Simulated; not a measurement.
# NaYS2: unfolded bands, part 2 of 2

How much of the parent's band structure survives the superstructure in NaYS2?

DFT, LDA, plane-wave PAW, default files, scalar-relativistic.

So far: Starting point; Unfolding onto the small cell.

### 2. Unfolding onto the small cell (continued)

States with weight above 0.08 nearest the zero at Γ of the zone, within the window kept, -3.4 to 7.1 eV (levels that the program groups as degenerate share a row):

```tsv
E (eV)	weight, total
-3.37	0.12
-1.62	0.28
-0.16	0.87
0.00	1.90
3.35	1.32
3.77	0.65
3.89	0.93
5.28	0.09
5.74	1.19
```

States with weight above 0.08 nearest the zero at X of the zone, within the window kept, -3.4 to 7.1 eV (levels that the program groups as degenerate share a row):

```tsv
E (eV)	weight, total
-2.35	0.93
-1.46	0.10
-1.28	0.16
-0.87	0.91
-0.82	0.94
2.11	0.73
5.05	0.24
5.08	0.43
5.22	0.44
5.66	0.76
```

States with weight above 0.08 nearest the zero at U of the zone, within the window kept, -3.4 to 7.1 eV (levels that the program groups as degenerate share a row):

```tsv
E (eV)	weight, total
-2.89	0.24
-2.16	0.69
-2.06	0.80
-1.52	0.56
-0.91	0.30
-0.68	0.44
2.67	0.55
4.85	0.42
4.92	0.46
5.56	0.44
```

States with weight above 0.08 nearest the zero at K of the zone, within the window kept, -3.4 to 7.1 eV (levels that the program groups as degenerate share a row):

```tsv
E (eV)	weight, total
-2.30	0.72
-2.08	0.94
-1.68	0.46
-1.26	0.14
-0.89	0.71
3.29	0.71
4.45	0.37
4.47	0.37
5.91	0.56
6.04	0.47
```

At this lattice the functional leaves a pressure of -3.1 GPa, which narrows the bands against the functional's own equilibrium.

### 3. Other settings

This step: DFT, LDA, plane-wave PAW, default files, scalar-relativistic; changed: crystal.symmetry = {"detect": false}, scf.mixing.algorithm = "broyden", scf.mixing.beta = 0.9, scf.occupations.width = 0.3.

Other settings are tried.

input.yaml

```yaml
crystal:
  lattice:
    - [1.9802, 1.143269003, 6.6223333333]
    - [-1.9802, 1.143269003, 6.6223333333]
    - [0.0, -2.2865380061, 6.6223333333]
  atoms:
    - { symbol: "Y", position: [0.5, 0.5, 0.5] }
    - { symbol: S, position: [0.7574, 0.7574, 0.7574] }
    - { symbol: S, position: [0.2426, 0.2426, 0.2426] }
    - { symbol: Na, position: [0.0, 0.0, 0.0] }
  symmetry: { detect: false }
kpoints:
  mp_grid: { grid: [8, 8, 8] }
scf:
  occupations: { method: fermi_dirac, width: 0.3 }
  n_extra_bands: 10
  mixing: { algorithm: broyden, beta: 0.9 }
hamiltonian:
  xc: lda
  pseudopotentials: { kind: paw }
output:
  forces: true
  stress: true
  eigenstates:
    kpoints:
      - [0.0, 0.0, 0.0]
      - [-0.12694225, -0.12890025, -0.2519265]
      - [-0.2538845, -0.2578005, 0.496147]
      - [-0.38082675, -0.38670075, 0.2442205]
      - [0.492231, 0.484399, -0.007706]
      - [-0.3182955, -0.325148, 0.1202625]
      # [... 12 more points ...]
      - [0.000189, -0.253664, 0.254231]
      - [-0.25379, -0.3846325, 0.1232625]
    e_range: [-9.0, 7.0]
    unfold: { supercell_matrix: [[-1, 2, 0], [0, 2, -1], [-1, 2, -1]] }
```

Started as:

```sh
dft run input.yaml --threads 4 --pin off --max-ram 8192MiB --backend cpu --events-out ev --progress --plain --runs-dir out
```

Numbers of over 12 decimals in the logs are rounded to 6 here.

What it wrote:

```text
[...]
Crystal: 4 atoms, lattice volume = 89.954 Å³
Basis set: ecut = 420 eV, 1763 PW (Γ), FFT grids on a1−a3, a2−a3, a3
Bands: 26, of which v1, the nominal top of the filled ones, is band 16 counted from 1 (15 counted from 0)
Symmetry: 1 space group operations
k-points: 260 of 512 (time reversal used)
[...]
SCF iter   1: F=—  HF=-6958.885544 eV  |F-HF|=—  |Δ(HF+E_count)|=         —  Δρ=6.88e-3  dr2=4.27e-2  ethr=1.77e-3  ⟨swp⟩=7.1  Hψ=30276  notcnv=0
[...]
SCF iter   6: F=-6958.871549 eV  HF=-6958.871550 eV  |F-HF|=4.75e-8  |Δ(HF+E_count)|=   1.13e-7  Δρ=1.05e-5  dr2=5.82e-8  ethr=3.13e-10  ⟨swp⟩=6.0  Hψ=31101  notcnv=0
SCF 1 converged in 6 iterations: F = -6958.871549 eV  dr2 = 5.82e-8
[...]
NSCF: frozen V_eff on 20 k-points
SCF converged after 6 iterations
Stability not checked: this state was not tested for a lower state beside it, because the mixer in use, unlike msr1, does not test its closes by its own steps (another_mixer; see scf.mixing.algorithm and scf.lower_state_search)
Free energy (F): -6958.871549 eV
[...]
Internal energy: -6958.832996 eV  (E = F + TS)
E sigma→0 (E₀):  -6958.852273 eV
Entropy (-TS):   -0.038554 eV (-9.638 meV/atom)
Fermi energy:    6.637019 eV
[...]
--- Forces (eV/Å), atoms counted from 1 ---
  atom   1  Y      0.00000009    -0.00000004    -0.00000018
  atom   2  S     -0.00000023    -0.00000089     0.17012616
  atom   3  S      0.00000018     0.00000089    -0.17012610
  atom   4  Na     0.00000004     0.00000004    -0.00000003
  max |Σ_I F_I| component: 1.39e-7 eV/Å
--- Stress (GPa, compression-positive) ---
       -3.208010       0.000001       0.000001
        0.000001      -3.208018       0.000004
        0.000001       0.000004      -3.008352
  P = ⅓ Tr σ = -3.1415 GPa (-31.415 kbar)
--- Band table (eV; the first three rows and the last of 260) ---
  k-point 0: bands = [... 12 lower, 3.8177, 5.2825, 5.4389, 5.4389, 8.8014, 8.8014, 9.2206, 9.3289, ... 6 higher]
  k-point 1: bands = [... 12 lower, 3.8620, 4.7623, 5.2488, 5.3287, 8.6876, 9.1216, 9.3258, 9.9521, ... 6 higher]
  k-point 2: bands = [... 12 lower, 3.6236, 3.9313, 4.9297, 5.0702, 8.3851, 9.7152, 9.7726, 10.4307, ... 6 higher]
  k-point 259: bands = [... 12 lower, 3.8720, 3.8720, 5.3281, 5.3281, 8.8428, 8.8428, 9.0153, 10.9072, ... 6 higher]
```

Wall time 33 s (4 threads of AMD EPYC 7571, shared host); peak memory 0.78 GiB; 2.2 min of CPU time.

Residual by cycle:

cycle, log10 residual and a bar from the least value:
```
        1       -1.4 ##############################
        2       -2.1 ###########################
        3       -3.2 #####################
        4       -4.7 #############
        5       -6.0 ######
        6       -7.2
```

The run finished with changed settings (crystal.symmetry = {"detect": false}, scf.mixing.algorithm = "broyden", scf.mixing.beta = 0.9 and scf.occupations.width = 0.3); it serves as a test.

The two runs compared:

```tsv
quantity	this run	sound run	difference
free energy (eV)	-6958.9	-6958.9	-0.00629
energy at zero smearing (eV)	-6958.9	-6958.9	0.0130
Fermi energy (eV)	6.6370	6.4971	0.140
symmetry operations	1	12	-11
pressure (GPa)	-3.1415	-3.1461	0.00461
gap on the k-mesh (eV)	2.1095	2.1032	0.00634
```

### 4. Summary of results

```yaml
least_gap_of_the_main_run_on_its_meshes_and_path: 2.10 eV
valence_top_among_the_solved_points: 0.00 eV, weight 0.95 at (0.00, 0.00, 0.00) of the small cell's zone
conduction_bottom_among_the_solved_points: 2.10 eV, weight 0.73 at (0.50, 0.00, 0.50) of the small cell's zone
weight_of_the_stored_levels_near_the_edges_6_ev_each_way_at_most_held_by_levels_of_under_half_a_state: 25 %, in 5.6 levels a point
strongest_listed_peak_within_13_ev_of_the_zero_at_1486p7_ev: 10.7 eV binding, mostly S 3s
strongest_listed_peak_within_13_ev_of_the_zero_at_21p2_ev: 1.5 eV binding, mostly S 3p
y_4d_centre_of_the_filled_part: -3.54 eV (1.9 states an atom)
```

In words: In NaYS2, 31 % of the unfolded weight of the stored levels near the edges (6 eV each way at most) lies in levels of weight 0.8 or more, which follow one band of the small cell, and 25 % in levels under 0.5; close or degenerate levels can share a band's weight without a visible splitting, and the cell has a gap of 2.10 eV. At 21.2 eV the valence spectrum has its highest listed peaks within 9.15 eV at 1.5 eV (S 3p) and 2.3 eV (S 3p). At 1486.7 eV the valence spectrum has its highest listed peaks within 13 eV at 1.5 eV (S 3p), 2.3 eV (S 3p) and 10.7 eV (S 3s), and the deeper Y 4p line at 21.3 eV is higher still (without the spin–orbit splitting that a measurement shows). The shell named is the one with most of the intensity, cross sections included, not always the one with most states there. Semilocal Kohn–Sham gaps are too small. The small cell is a construct: the lattice that results if the sites told apart by the superstructure are taken as alike. No such crystal need exist. Point labels of the unfolded spectra are those of the small cell's ideal zone; band tables of other cells use their own zones, and a strained cell shifts the points a little. In an ordered cell, fractional weights come from the new period, which folds the small cell's bands onto each other and mixes them.

[Logs are printed without paths, hosts, clocks, repeated set-up lines and the standing remarks that a program may print on its own settings, such as how far it seeks lower states.]

[Hosts, paths, dates, database ids (printed as entryN), source tags and the programs' standing remarks are cut or masked in the printed files.]

[Maps of the electrostatic potential energy from the program leave out the sawtooth potential of an applied field or a dipole correction, so their vacuum need not be flat; work functions include it.]
